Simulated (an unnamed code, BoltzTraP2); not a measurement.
## How the level of theory moves the band edges of ZnO (zincite)

Which level of theory is worth its cost for the band edges of ZnO (zincite)?

Calculated with the unnamed code; DFT LDA, scalar-relativistic, plane waves, PAW, in the first sound run; inputs show where later runs differ.

**Measured values to reproduce.**

For ZnO, wurtzite (bulk crystal), “Band structure of ZnO from resonant x-ray emission spectroscopy” (2008, arxiv:0805.4641) quotes earlier work: band gap (fundamental direct gap at Gamma, experimental literature value) 3.4 eV [Rounded literature value quoted in passing for comparison with theory; sample, method and …].

Most raw output is cut from this account.

## (1) Starting point

It takes space group P6_3mc (No. 186, hexagonal). The conventional cell has a = 3.249 Å, b = 3.249 Å, c = 5.206 Å, α = 90.00°, β = 90.00°, γ = 120.00°. Zn has 4 O at 1.97 to 1.98 Å nearest. Nearest to O lie 4 Zn at 1.97 to 1.98 Å. Farther neighbours and most contacts between anions are not listed.

## (2) Run at the given cell

The cell keeps its given size, so that the results do not carry the functional's error in volume. The ions relax in it.

File input.yaml:

```yaml
crystal:
  lattice:
    - [3.249308, 0.0, 0.0]
    - [-1.624654, 2.813983, 0.0]
    - [0.0, 0.0, 5.205709]
  atoms:
    - { symbol: Zn, position: [0.333333, 0.666667, 0.5] }
    - { symbol: Zn, position: [0.666667, 0.333333, 0.0] }
    - { symbol: O, position: [0.666667, 0.333333, 0.37901] }
    - { symbol: O, position: [0.333333, 0.666667, 0.87901] }
kpoints:
  mp_grid: { grid: [9, 9, 6] }
hamiltonian:
  xc: lda
scf:
  occupations: { method: gaussian, width: 0.02 }
output:
  forces: true
  stress: true
  eigenvalues: true
  populations: true
  write_density: true
  write_potential: true
  elf: true
  volumetric_format: npy
relax:
  adjacent_minimum: "off"
  f_tol: 0.001
  max_steps: 60
```

Command:

```console
dft run input.yaml --threads 4 --pin off --max-ram 9216MiB --backend cpu --events-out ev --progress --plain --runs-dir out
```

The job ended after 5.2 s (4 threads of Arm Neoverse V2, shared host; peak memory 0.4 GiB).

Hardly anything moved in the relaxation; the energy changed by under 0.2 meV an atom.

This step gave:

```yaml
free_energy: -7603.8862 eV
pressure: -7.084 GPa
energy_per_atom: -1900.9716 eV
volume_per_atom: 11.90 Å³
vbm_k: 0, 0, 0
cbm_k: 0, 0, 0
gap_on_the_ground_state_mesh: 0.7347 eV
direct_gap_on_the_ground_state_mesh: 0.7347 eV
```

## (3) Curvature at the band edges

Central differences along 13 directions give the curvature at each extremum. Two step lengths are used, which the caption names.

File input.yaml:

```yaml
crystal:
  lattice:
    - [3.2493078425, 0.0, 0.0]
    - [-1.6246539213, 2.8139831364, 0.0]
    - [0.0, 0.0, 5.205709]
  atoms:
    - { symbol: Zn, position: [0.3333333333, 0.6666666667, 0.4991668338] }
    - { symbol: Zn, position: [0.6666666667, 0.3333333333, -0.0008331662] }
    - { symbol: O, position: [0.6666666667, 0.3333333333, 0.3798431662] }
    - { symbol: O, position: [0.3333333333, 0.6666666667, 0.8798431662] }
kpoints:
  mp_grid: { grid: [9, 9, 6] }
hamiltonian:
  xc: lda
scf:
  occupations: { method: gaussian, width: 0.01 }
  n_extra_bands: 10
output:
  eigenvalues: true
  eigenstates:
    kpoints:
      - [0.0, 0.0, 0.0]
      - [0.004137147, -0.002068574, 0.0]
      - [0.0, 0.003582875, 0.0]
      - [0.0, 0.0, 0.006628115]
      - [0.002925405, 0.001070772, 0.0]
      - [0.002925405, -0.003996177, 0.0]
      - [0.002925405, -0.001462702, 0.004686785]
      - [0.002925405, -0.001462702, -0.004686785]
      [... 98 more points cut here ...]
checkpoint:
  read: start.run
  write: ck
  compress: false
  write_wavefunctions: false
  write_every: 100000
```

Run time: 3.4 s. Hardware: 4 threads; peak memory 0.38 GiB.

This step gave:

- gap: 0.7347 eV
- least direct gap at the extrema: 0.7347 eV

Principal masses from central differences at 0.008 and 0.03 1/Å; none where several bands meet, where no mass tensor could be fitted or where the gap at the point is too small for a parabola. Band extrema:

```tsv
band	point	k1	k2	k3	valleys in the zone	degeneracy	E - E_VBM (eV)	direct gap there (eV)	m1 (m_e)	m2 (m_e)	m3 (m_e)	DOS mass of one valley (m_e)	conductivity mass (m_e)	non-parabolicity (1/eV)
conduction	Γ	0	0	0	1	1	0.7347	0.7347	0.135	0.135	0.139	0.136	0.136	-
valence	Γ	0	0	0	1	2	0	0.7347	-	-	-	-	-	-
```

The refined gap is 0.735 eV, within a few meV of the value on the ground-state mesh.

## (4) Ground state, PBE with spin–orbit coupling

This step: DFT PBE, spin-orbit coupling, plane waves, PAW (unnamed code).

input.yaml, the sections that differ from step 3:

```yaml
hamiltonian:
  xc: pbe
  pseudopotentials: { kind: paw_fr }
scf:
  occupations: { method: gaussian, width: 0.01 }
output:
  forces: true
  stress: true
  eigenvalues: true
  populations: true
magnetization:
  noncollinear: true
  spin_orbit: true
# crystal, kpoints: as in step 3
# checkpoint: removed
```

It took 7.5 s on 4 threads; peak memory 0.61 GiB; 29 s of CPU time.

This step gave:

```yaml
free_energy: -7773.8038 eV
pressure: 4.888 GPa
energy_per_atom: -1943.4510 eV
gap_on_the_ground_state_mesh: 0.7843 eV
direct_gap_on_the_ground_state_mesh: 0.7843 eV
```

For the gap on the ground-state mesh, step 3 gave 0.735 eV; this run, with PBE spin-orbit and other band count, gives 0.784 eV.

## (5) Effective masses, PBE with spin–orbit coupling

input.yaml, as its differences from that of step 4:

```diff
@@ -3,3 +3,3 @@
     - [3.2493078425, 0.0, 0.0]
-    - [-1.6246539213, 2.8139831364, 0.0]
+    - [-1.6246539213, 2.8139831363, 0.0]
     - [0.0, 0.0, 5.205709]
@@ -17,7 +17,16 @@
   occupations: { method: gaussian, width: 0.01 }
+  n_extra_bands: 20
 output:
-  forces: true
-  stress: true
   eigenvalues: true
-  populations: true
+  eigenstates:
+    kpoints:
+      - [0.0, 0.0, 0.0]
+      - [0.004137147, -0.002068574, 0.0]
+      - [0.0, 0.003582875, 0.0]
+      - [0.0, 0.0, 0.006628115]
+      - [0.002925405, 0.001070772, 0.0]
+      - [0.002925405, -0.003996177, 0.0]
+      - [0.002925405, -0.001462702, 0.004686785]
+      - [0.002925405, -0.001462702, -0.004686785]
+      [... 98 more points cut here ...]
 magnetization:
@@ -25 +34,7 @@
   spin_orbit: true
+checkpoint:
+  read: start.run
+  write: ck
+  compress: false
+  write_wavefunctions: false
+  write_every: 100000
```

It took 21 s on 4 threads; peak memory 0.63 GiB.

This step gave:

| Property | Result |
| --- | --- |
| free energy | -7773.8039 eV |
| gap | 0.7843 eV |
| valence splittings | 0.0325, 0.1051 eV below the top, at the valence-band maximum |
| least direct gap at the extrema | 0.7843 eV |

Principal masses from central differences at 0.008 and 0.03 1/Å; none where several bands meet, where no mass tensor could be fitted or where the gap at the point is too small for a parabola; none for the valence maximum, since another band lies close below it and the curvature changes within a few kT or between the two step lengths. Band extrema:

```tsv
band	point	k1	k2	k3	valleys in the zone	degeneracy	E - E_VBM (eV)	direct gap there (eV)	m1 (m_e)	m2 (m_e)	m3 (m_e)	DOS mass of one valley (m_e)	conductivity mass (m_e)	non-parabolicity (1/eV)
conduction	Γ	0	0	0	1	2	0.7843	0.7843	0.144	0.144	0.147	0.145	0.145	-
valence	Γ	0	0	0	1	2	0	0.7843	-	-	-	-	-	-
```

The gap goes from 0.73 eV at the first level to 0.78 eV.

## (6) Self-consistent run, BLYP

This step: DFT BLYP, scalar-relativistic, plane waves, PAW (unnamed code).

File input.yaml:

```yaml
crystal:
  lattice:
    - [3.2493078425, 0.0, 0.0]
    - [-1.6246539213, 2.8139831364, 0.0]
    - [0.0, 0.0, 5.205709]
  atoms:
    - { symbol: Zn, position: [0.3333333333, 0.6666666667, 0.4991668338] }
    - { symbol: Zn, position: [0.6666666667, 0.3333333333, -0.0008331662] }
    - { symbol: O, position: [0.6666666667, 0.3333333333, 0.3798431662] }
    - { symbol: O, position: [0.3333333333, 0.6666666667, 0.8798431662] }
kpoints:
  mp_grid: { grid: [9, 9, 6] }
hamiltonian:
  xc: blyp
scf:
  occupations: { method: gaussian, width: 0.01 }
output:
  forces: true
  stress: true
  eigenvalues: true
  populations: true
```

It took 1.5 s on 4 threads; peak memory 0.39 GiB.

Numbers from this step:

- free energy: -7796.6995 eV
- pressure: 9.426 GPa
- energy per atom: -1949.1749 eV
- gap on the ground-state mesh: 0.9545 eV
- direct gap on the ground-state mesh: 0.9545 eV

Between step 3 and this run (BLYP and other band count) the value for the gap on the ground-state mesh moves from 0.735 eV to 0.954 eV.

## (7) Curvature at the band edges, BLYP

input.yaml, as its differences from that of step 6:

```diff
@@ -3,3 +3,3 @@
     - [3.2493078425, 0.0, 0.0]
-    - [-1.6246539213, 2.8139831364, 0.0]
+    - [-1.6246539213, 2.8139831363, 0.0]
     - [0.0, 0.0, 5.205709]
@@ -16,6 +16,21 @@
   occupations: { method: gaussian, width: 0.01 }
+  n_extra_bands: 10
 output:
-  forces: true
-  stress: true
   eigenvalues: true
-  populations: true
+  eigenstates:
+    kpoints:
+      - [0.0, 0.0, 0.0]
+      - [0.004137147, -0.002068574, 0.0]
+      - [0.0, 0.003582875, 0.0]
+      - [0.0, 0.0, 0.006628115]
+      - [0.002925405, 0.001070772, 0.0]
+      - [0.002925405, -0.003996177, 0.0]
+      - [0.002925405, -0.001462702, 0.004686785]
+      - [0.002925405, -0.001462702, -0.004686785]
+      [... 98 more points cut here ...]
+checkpoint:
+  read: start.run
+  write: ck
+  compress: false
+  write_wavefunctions: false
+  write_every: 100000
```

It took 3.7 s on 4 threads; peak memory 0.38 GiB; 14 s of CPU time.

This step gave:

```yaml
gap: 0.9545 eV
least_direct_gap_at_the_extrema: 0.9545 eV
```

Principal masses from central differences at 0.008 and 0.03 1/Å; none where several bands meet, where no mass tensor could be fitted or where the gap at the point is too small for a parabola. Band extrema:

```tsv
band	point	k1	k2	k3	valleys in the zone	degeneracy	E - E_VBM (eV)	direct gap there (eV)	m1 (m_e)	m2 (m_e)	m3 (m_e)	DOS mass of one valley (m_e)	conductivity mass (m_e)	non-parabolicity (1/eV)
conduction	Γ	0	0	0	1	1	0.9545	0.9545	0.165	0.165	0.166	0.165	0.165	-
valence	Γ	0	0	0	1	2	0	0.9545	-	-	-	-	-	-
```

The gap goes from 0.73 eV at the first level to 0.95 eV.

## (8) Self-consistent run, r2SCAN

The same cell under r2SCAN, with the cutoff that its files recommend.

This step: DFT r2SCAN, scalar-relativistic, plane waves, PAW (unnamed code).

File input.yaml:

```yaml
crystal:
  lattice:
    - [3.2493078425, 0.0, 0.0]
    - [-1.6246539213, 2.8139831364, 0.0]
    - [0.0, 0.0, 5.205709]
  atoms:
    - { symbol: Zn, position: [0.3333333333, 0.6666666667, 0.4991668338] }
    - { symbol: Zn, position: [0.6666666667, 0.3333333333, -0.0008331662] }
    - { symbol: O, position: [0.6666666667, 0.3333333333, 0.3798431662] }
    - { symbol: O, position: [0.3333333333, 0.6666666667, 0.8798431662] }
kpoints:
  mp_grid: { grid: [9, 9, 6] }
hamiltonian:
  xc: r2scan
scf:
  occupations: { method: gaussian, width: 0.01 }
output:
  forces: true
  stress: true
  eigenvalues: true
  populations: true
```

It took 3.3 s on 4 threads; peak memory 0.48 GiB.

Numbers from this step:

| Property | Result |
| --- | --- |
| free energy | -7789.8512 eV |
| pressure | -1.131 GPa |
| energy per atom | -1947.4628 eV |
| gap on the ground-state mesh | 1.233 eV |
| direct gap on the ground-state mesh | 1.233 eV |

Against step 6 (now r2SCAN and cutoff 500 eV), the gap on the ground-state mesh goes from 0.954 to 1.23 eV.

## (9) Effective masses, r2SCAN

The geometry of step 7 again, with the functional and the cutoff changed.

input.yaml, as its differences from that of step 8:

```diff
@@ -3,3 +3,3 @@
     - [3.2493078425, 0.0, 0.0]
-    - [-1.6246539213, 2.8139831364, 0.0]
+    - [-1.6246539213, 2.8139831363, 0.0]
     - [0.0, 0.0, 5.205709]
@@ -16,6 +16,21 @@
   occupations: { method: gaussian, width: 0.01 }
+  n_extra_bands: 10
 output:
-  forces: true
-  stress: true
   eigenvalues: true
-  populations: true
+  eigenstates:
+    kpoints:
+      - [0.0, 0.0, 0.0]
+      - [0.004137147, -0.002068574, 0.0]
+      - [0.0, 0.003582875, 0.0]
+      - [0.0, 0.0, 0.006628115]
+      - [0.002925405, 0.001070772, 0.0]
+      - [0.002925405, -0.003996177, 0.0]
+      - [0.002925405, -0.001462702, 0.004686785]
+      - [0.002925405, -0.001462702, -0.004686785]
+      [... 98 more points cut here ...]
+checkpoint:
+  read: start.run
+  write: ck
+  compress: false
+  write_wavefunctions: false
+  write_every: 100000
```

Total energies of two functionals don't compare. The cutoff isn't typed and follows the default for these files.

The job ended after 6.4 s (4 threads; peak memory 0.48 GiB).

Numbers from this step:

- gap: 1.233 eV
- least direct gap at the extrema: 1.233 eV

Principal masses from central differences at 0.008 and 0.03 1/Å; none where several bands meet, where no mass tensor could be fitted or where the gap at the point is too small for a parabola. Band extrema:

```tsv
band	point	k1	k2	k3	valleys in the zone	degeneracy	E - E_VBM (eV)	direct gap there (eV)	m1 (m_e)	m2 (m_e)	m3 (m_e)	DOS mass of one valley (m_e)	conductivity mass (m_e)	non-parabolicity (1/eV)
conduction	Γ	0	0	0	1	1	1.233	1.233	0.186	0.186	0.186	0.186	0.186	-
valence	Γ	0	0	0	1	2	0	1.233	-	-	-	-	-	-
```

The gap goes from 0.73 eV at the first level to 1.23 eV.

## (10) Self-consistent run, PBE

The same cell under PBE, so that only the level of theory changes.

This step: DFT PBE, scalar-relativistic, plane waves, PAW (unnamed code).

File input.yaml:

```yaml
crystal:
  lattice:
    - [3.2493078425, 0.0, 0.0]
    - [-1.6246539213, 2.8139831364, 0.0]
    - [0.0, 0.0, 5.205709]
  atoms:
    - { symbol: Zn, position: [0.3333333333, 0.6666666667, 0.4991668338] }
    - { symbol: Zn, position: [0.6666666667, 0.3333333333, -0.0008331662] }
    - { symbol: O, position: [0.6666666667, 0.3333333333, 0.3798431662] }
    - { symbol: O, position: [0.3333333333, 0.6666666667, 0.8798431662] }
kpoints:
  mp_grid: { grid: [9, 9, 6] }
hamiltonian:
  xc: pbe
scf:
  occupations: { method: gaussian, width: 0.01 }
output:
  forces: true
  stress: true
  eigenvalues: true
  populations: true
```

The job ended after 1.4 s (4 threads; peak memory 0.39 GiB).

Numbers from this step:

```yaml
free_energy: -7773.6672 eV
pressure: 4.901 GPa
energy_per_atom: -1943.4168 eV
gap_on_the_ground_state_mesh: 0.8038 eV
direct_gap_on_the_ground_state_mesh: 0.8038 eV
```

Against step 8 (now PBE and cutoff 420 eV), the gap on the ground-state mesh goes from 1.23 to 0.804 eV.

(Continued in part 2 of 2.)

[Launcher and loader lines and one remark on files are left out of these logs.]

[Logs are printed without paths, hosts, clocks, repeated set-up lines and the standing remarks that a program may print on its own settings, such as how far it seeks lower states.]

[Hosts, paths, dates, database ids (printed as entryN), source tags and the programs' standing remarks are cut or masked in the printed files.]
